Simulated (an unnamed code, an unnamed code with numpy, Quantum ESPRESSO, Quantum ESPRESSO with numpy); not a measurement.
# Quantum ESPRESSO and the unnamed code on the carriers of CdSe, part 3 of 4

Aim: do two plane-wave programs agree on the gap, masses and deformation potentials of CdSe?

Quantum ESPRESSO 7.5 and the unnamed code; DFT LDA, scalar-relativistic, plane waves, GBRV ultrasoft pseudopotentials (the session's first sound run).

So far, gap on the ground-state mesh (eV): step 2 (ground state, Quantum ESPRESSO) 0.365. Also hole density-of-states mass at 300 K (m_e): step 5 (transport from the interpolated bands, Quantum ESPRESSO) 1.79.

### Step 6. Deformation potentials, Quantum ESPRESSO

Levels of different cells share no zero. Differences between bands need none; single edges are taken against the potential at the nuclei.

Numbers from this step:

```yaml
bulk_modulus: 58.3 GPa
conduction_volume_potential: -3.959 eV, from the electrostatic potential at the nuclei
valence_volume_potential: -2.04 eV, from the electrostatic potential at the nuclei
c11: 70.4 GPa
c12: 52 GPa
c44: 23.8 GPa
shear_deformation_potential_b: -1.113 eV (Bir-Pikus, valence band at Γ)
shear_deformation_potential_d: -2.595 eV (Bir-Pikus, valence band at Γ)
effective_acoustic_potentials: 3.96, 5.02 eV, electrons and holes, as the scattering model takes them: the volume part, with a shear part where a uniaxial potential or b and d were obtained; below cubic symmetry the r.m.s. over the strain directions that were run, each counted once
volume_deformation_potential_of_the_gap: -1.919 eV, dE_gap/dlnV
pressure_coefficient_of_the_gap: 32.9 meV/GPa
```

Central differences at +-0.01; hydro per unit volume strain; trig: xy = yz = xz; mean over a degenerate set; potential at the nuclei: smooth potential under a Gaussian of 0.2 Å, mean over atoms; neither reference gives absolute potentials. Deformation, by row:

| strain | band | point | kx (Å⁻¹) | ky (Å⁻¹) | kz (Å⁻¹) | dE/d(strain), from the electrostatic potential at the nuclei (eV) | the same from the deepest semicore band (eV) | lowest branch less the mean (eV) | highest branch less the mean (eV) |
| --- | --- | --- | --- | --- | --- | --- | --- | --- | --- |
| hydro | conduction | Γ | 0 | 0 | 0 | -3.959 | - | - | - |
| hydro | valence | Γ | 0 | 0 | 0 | -2.04 | - | 0 | 0 |
| zz | conduction | Γ | 0 | 0 | 0 | -3.957 | - | - | - |
| zz | valence | Γ | 0 | 0 | 0 | -2.038 | - | -2.226 | 1.113 |
| trig | conduction | Γ | 0 | 0 | 0 | -0.229 | - | - | - |
| trig | valence | Γ | 0 | 0 | 0 | 0.075 | - | -8.989 | 4.494 |

One per cent more volume, by uniform scaling, moves the gap of 0.36 eV by -19 meV.

### Step 7. Bands over the whole zone, the unnamed code

This step: DFT LDA, scalar-relativistic, plane waves, PAW (unnamed code).

Contents of input.yaml:

```yaml
crystal:
  lattice:
    - [0.0, 3.00751148, 3.00751148]
    - [3.00751148, 0.0, 3.00751148]
    - [3.00751148, 3.00751148, 0.0]
  atoms:
    - { symbol: Cd, position: [0.0, 0.0, 0.0] }
    - { symbol: Se, position: [0.75, 0.75, 0.75] }
kpoints:
  mp_grid: { grid: [10, 10, 10] }
  band_path:
    path:
      - [[0.0, 0.0, 0.0], [-0.5, -0.5, 0.0], [-0.375, -0.375, 0.25]]
      - [[-0.375, 0.0, 0.375], [0.0, 0.0, 0.0], [0.0, 0.0, 0.5], [-0.5, -0.25, 0.25], [-0.5, -0.5, 0.0]]
    npoints: 8
hamiltonian:
  xc: lda
scf:
  occupations: { method: gaussian, width: 0.01 }
  n_extra_bands: 8
output:
  eigenvalues: true
  boltztrap: { nscf_kmesh: [20, 20, 20] }
checkpoint:
  read: start.run
  write: ck
  compress: false
  write_wavefunctions: false
  write_every: 100000
```

The run is started by

```bash
> dft run input.yaml --threads 4 --pin off --max-ram 9216MiB --backend cpu --events-out ev --progress --plain --runs-dir out
```

Numbers of over 12 decimals in the logs are rounded to 6 here.

Log:

```text
scf.n_extra_bands = 8 over 18 filled bands (N_el = 36.0): the run solves 26 bands
Engine: dft, aarch64-unknown-linux-gnu
Pseudopotentials: kind: paw
Pseudopotential: Cd, paw, valence charge 20, recommended cutoff 420 eV (normal), Cd.paw
Pseudopotential: Se, paw, valence charge 16, recommended cutoff 420 eV (normal), Se.paw
Functional definition: SPW92
  exchange = slater_x
  correlation = pw_c
Crystal: 2 atoms, lattice volume = 54.407 Å³
[...]
--- Band table (eV; the first three rows and the last of 47) ---
  k-point 0: bands = [... 14 lower, 0.0127, 7.6477, 7.6477, 7.6477, 8.0453, 13.4584, 13.4584, 13.4584, ... 4 higher]
  k-point 1: bands = [... 14 lower, 0.0118, 6.6365, 7.5577, 7.5577, 8.9062, 13.2822, 13.6017, 13.6017, ... 4 higher]
  k-point 2: bands = [... 14 lower, 0.0120, 5.4103, 7.3379, 7.3379, 9.6140, 13.2628, 13.8939, 13.8939, ... 4 higher]
  k-point 46: bands = [... 14 lower, 0.5252, 3.4063, 5.2782, 5.2902, 12.2714, 12.5008, 14.5231, 15.2737, ... 4 higher]
[key lines of the parts left out:]
SCF converged after 2 iterations
Free energy (F): -13502.237524 eV
Fermi energy:    7.846637 eV
```

Wall time 8.3 s (4 threads of Arm Neoverse V1, shared host); peak memory 0.43 GiB.

This step gave:

- free energy: -13502.2375 eV
- energy per atom: -6751.1188 eV
- gap on the ground-state mesh: 0.3975 eV
- direct gap on the ground-state mesh: 0.3975 eV

Electronic bands along the path, in eV, zero at the Fermi level of the run; v1 is the highest filled band, c1 the lowest empty one:

| point | v3 | v2 | v1 | c1 | c2 |
| --- | --- | --- | --- | --- | --- |
| Γ | -0.20 | -0.20 | -0.20 | 0.20 | 5.61 |
| halfway | -2.91 | -1.32 | -1.32 | 2.98 | 3.84 |
| X | -4.52 | -2.20 | -2.20 | 2.69 | 3.44 |
| halfway | -4.50 | -2.50 | -2.10 | 2.98 | 3.83 |
| U | -4.46 | -2.92 | -1.84 | 3.33 | 4.89 |
| jump to K | -4.46 | -2.92 | -1.84 | 3.33 | 4.89 |
| halfway | -3.31 | -1.72 | -0.66 | 2.88 | 5.35 |
| Γ | -0.20 | -0.20 | -0.20 | 0.20 | 5.61 |
| halfway | -3.03 | -0.64 | -0.64 | 1.95 | 5.63 |
| L | -4.87 | -1.01 | -1.01 | 2.02 | 6.14 |
| halfway | -4.61 | -2.34 | -1.52 | 3.58 | 5.08 |
| W | -4.43 | -2.60 | -2.59 | 4.84 | 4.86 |
| halfway | -4.48 | -2.41 | -2.40 | 3.46 | 4.03 |
| X | -4.52 | -2.20 | -2.20 | 2.69 | 3.44 |

The electronic bands as a text plot (rows in eV, shown from -4.9 to 3.4 only):

```
    3.3 |       ++   +   ++   ++                              +
    2.9 |     ++  +   +++       +                    +         +
    2.6 |    +     +++                              +           +
    2.2 |                        ++               ++
    1.9 |                                   ++++++
    1.5 |  ++                      ++      +
    1.2 |                                ++
    0.8 | +                          +  +
    0.5 |
    0.1 |+                            ++
   -0.2 |**                        ********
   -0.5 |  **                   *****      **
   -0.9 | *  *                **     *  *    *******
   -1.2 |     **            **   **               ****
   -1.6 |  **   **         *    *        **         * *
   -1.9 |         *    ****        **                * **
   -2.3 |    *     ****       **           *          *  *   ****
   -2.6 |              **   **   **                    ******
   -3.0 |     **         ***                *
   -3.3 |                       *
   -3.7 |       **                           **
   -4.0 |         *           **
   -4.4 |          ***********                 *       **********
   -4.7 |                                       *******
         Γ           X  U|K            Γ         L        W     X
```

On this path the gap is direct, 0.40 eV, with the valence top at Γ and the conduction bottom at Γ.

### Step 8. Effective masses, the unnamed code

input.yaml, the sections that differ from step 7:

```yaml
kpoints:
  mp_grid: { grid: [10, 10, 10] }
output:
  eigenvalues: true
  eigenstates:
    kpoints:
      - [0.0, 0.0, 0.0]
      - [0.0, 0.003829283, 0.003829283]
      - [0.003829283, 0.0, 0.003829283]
      - [0.003829283, 0.003829283, 0.0]
      - [0.002707712, 0.002707712, 0.005415423]
      - [-0.002707712, 0.002707712, 0.0]
      - [0.002707712, 0.005415423, 0.002707712]
      - [-0.002707712, 0.0, 0.002707712]
      [... 98 more points cut here ...]
# crystal, hamiltonian, scf, checkpoint: as in step 7
```

Log:

```text
[...]
Crystal: 2 atoms, lattice volume = 54.407 Å³
Basis set: ecut = 420 eV, 1067 PW (Γ)
Bands: 26, of which v1, the nominal top of the filled ones, is band 18 counted from 1 (17 counted from 0)
Symmetry: 24 space group operations
[...]
k-points: 47 of 1000 (time reversal used)
[...]
--- Band table (eV; the first three rows and the last of 47) ---
  k-point 0: bands = [... 14 lower, 0.0127, 7.6477, 7.6477, 7.6477, 8.0453, 13.4584, 13.4584, 13.4584, ... 4 higher]
  k-point 1: bands = [... 14 lower, 0.0118, 6.6365, 7.5577, 7.5577, 8.9062, 13.2822, 13.6017, 13.6017, ... 4 higher]
  k-point 2: bands = [... 14 lower, 0.0120, 5.4103, 7.3379, 7.3379, 9.6140, 13.2628, 13.8939, 13.8939, ... 4 higher]
  k-point 46: bands = [... 14 lower, 0.5252, 3.4063, 5.2782, 5.2902, 12.2714, 12.5008, 14.5231, 15.2737, ... 4 higher]
[key lines of the parts left out:]
SCF converged after 2 iterations
Free energy (F): -13502.237524 eV
Fermi energy:    7.846637 eV
```

Wall time 4.3 s (4 threads); peak memory 0.38 GiB; 16 s of CPU time.

This step gave:

```yaml
gap: 0.3975 eV
least_direct_gap_at_the_extrema: 0.3975 eV
```

Principal masses from central differences at 0.008 and 0.03 1/Å; none where several bands meet, where no mass tensor could be fitted or where the gap at the point is too small for a parabola. Band extrema:

| band | point | k1 | k2 | k3 | valleys in the zone | degeneracy | E - E_VBM (eV) | direct gap there (eV) | m1 (m_e) | m2 (m_e) | m3 (m_e) | DOS mass of one valley (m_e) | conductivity mass (m_e) | non-parabolicity (1/eV) |
| --- | --- | --- | --- | --- | --- | --- | --- | --- | --- | --- | --- | --- | --- | --- |
| conduction | Γ | 0 | 0 | 0 | 1 | 1 | 0.3975 | 0.3975 | 0.0398 | 0.0398 | 0.0398 | 0.0398 | 0.0398 | 2.3 |
| valence | Γ | 0 | 0 | 0 | 1 | 3 | 0 | 0.3975 | - | - | - | - | - | - |

Cartesian directions of the cell. Directional masses, by row:

| band | point | branch from the edge | offset from the edge (eV) | m along 100 (m_e) | m along 010 (m_e) | m along 001 (m_e) | m along 110 (m_e) | m along 101 (m_e) | m along 011 (m_e) | m along 111 (m_e) |
| --- | --- | --- | --- | --- | --- | --- | --- | --- | --- | --- |
| conduction | Γ | 1 | 0 | 0.0397 | 0.0397 | 0.0397 | 0.0398 | 0.0398 | 0.0398 | 0.0398 |
| valence | Γ | 1 | 0 | 0.627 | 0.627 | 0.627 | 2.9 | 2.9 | 2.9 | 1.31 |
| valence | Γ | 2 | 0 | 0.627 | 0.627 | 0.627 | 0.626 | 0.626 | 0.626 | 1.31 |
| valence | Γ | 3 | 0 | 0.0406 | 0.0406 | 0.0406 | 0.0386 | 0.0386 | 0.0386 | 0.038 |

The refined gap is 0.398 eV, within a few meV of the value on the ground-state mesh. The valence top is threefold here, which spin–orbit coupling would split.

### Step 9. Transport from the interpolated bands, the unnamed code

This step: DFT LDA, scalar-relativistic, plane waves, PAW (unnamed code with numpy post-processing).

This step gave:

```yaml
hole_density_of_states_mass_at_300_k: 1.84 m_e, all valleys
electron_density_of_states_mass_at_300_k: 0.0565 m_e, all valleys; rough where light
gap_used: 0.3975 eV
```

Mean of the diagonal. Table of Seebeck coefficient by n-type doping:

| n-type doping (cm^-3) | 300 K (μV/K) | 600 K (μV/K) | 900 K (μV/K) |
| --- | --- | --- | --- |
| 1.0e17 | - | -238 | -140 |
| 1.0e18 | - | -214 | -155 |
| 3.0e18 | - | - | -160 |
| 1.0e19 | - | -83.6 | -120 |
| 3.0e19 | -25.3 | -50.9 | -77.5 |
| 1.0e20 | -17.4 | -34.8 | -52.3 |
| 3.0e20 | -12.6 | -24.8 | - |
| 1.0e21 | - | - | - |

Mean of the diagonal. The Seebeck coefficient by p-type doping:

| p-type doping (cm^-3) | 300 K (μV/K) | 600 K (μV/K) | 900 K (μV/K) |
| --- | --- | --- | --- |
| 1.0e17 | 773 | -202 | -135 |
| 1.0e18 | 584 | 194 | -104 |
| 3.0e18 | 489 | 476 | -2.9 |
| 1.0e19 | 386 | 460 | 293 |
| 3.0e19 | 293 | 374 | 391 |
| 1.0e20 | 194 | 274 | 322 |
| 3.0e20 | 114 | 186 | 234 |
| 1.0e21 | 56 | 105 | 146 |

The hot, lightly doped rows show conduction by both carriers. Its onset is set by the gap, which a semilocal level does not get right.

Settings: bands on 20×20×20 points, 1607 star functions (5 a point), sums on 120×120×120; no shift of the gap.

The thermal density-of-states mass of electrons, 0.057 mₑ, differs from 0.040 mₑ from the curvature and the valley count: the sum on the mesh is rough for so light a band.

### Step 10. Deformation potentials, the unnamed code

Numbers from this step:

| Item | Value |
| --- | --- |
| bulk modulus | 57 GPa |
| conduction volume potential | -4.337 eV, from the deepest semicore band |
| valence volume potential | -2.35 eV, from the deepest semicore band |
| C11 | 69.6 GPa |
| C12 | 50.7 GPa |
| C44 | 24.3 GPa |
| shear deformation potential b | -1.101 eV (Bir-Pikus, valence band at Γ) |
| shear deformation potential d | -2.619 eV (Bir-Pikus, valence band at Γ) |
| effective acoustic potentials | 4.34, 5.11 eV, electrons and holes, as the scattering model takes them: the volume part, with a shear part where a uniaxial potential or b and d were obtained; below cubic symmetry the r.m.s. over the strain directions that were run, each counted once |
| volume deformation potential of the gap | -1.988 eV, dE_gap/dlnV |
| pressure coefficient of the gap | 34.9 meV/GPa |

Central differences at +-0.005; hydro per unit volume strain; trig: xy = yz = xz; mean over a degenerate set; potential at the nuclei: smooth potential under a Gaussian of 0.2 Å, mean over atoms; neither reference gives absolute potentials. Deformation, by row:

| strain | band | point | kx (Å⁻¹) | ky (Å⁻¹) | kz (Å⁻¹) | dE/d(strain), from the electrostatic potential at the nuclei (eV) | the same from the deepest semicore band (eV) | lowest branch less the mean (eV) | highest branch less the mean (eV) |
| --- | --- | --- | --- | --- | --- | --- | --- | --- | --- |
| hydro | conduction | Γ | 0 | 0 | 0 | -4.51 | -4.337 | - | - |
| hydro | valence | Γ | 0 | 0 | 0 | -2.523 | -2.35 | 0 | 0 |
| zz | conduction | Γ | 0 | 0 | 0 | -4.512 | -4.338 | - | - |
| zz | valence | Γ | 0 | 0 | 0 | -2.523 | -2.349 | -2.203 | 1.101 |
| trig | conduction | Γ | 0 | 0 | 0 | -0.053 | -0.05 | - | - |
| trig | valence | Γ | 0 | 0 | 0 | 0.016 | 0.019 | -9.073 | 4.536 |

One per cent more volume, by uniform scaling, moves the gap of 0.40 eV by -20 meV.

(Part 3 of 4 ends here.)

[Launcher and loader lines and one remark on files are left out of these logs.]

[Logs are printed without paths, hosts, clocks, repeated set-up lines and the standing remarks that a program may print on its own settings, such as how far it seeks lower states.]

[Hosts, paths, dates, database ids (printed as entryN), source tags and the programs' standing remarks are cut or masked in the printed files.]
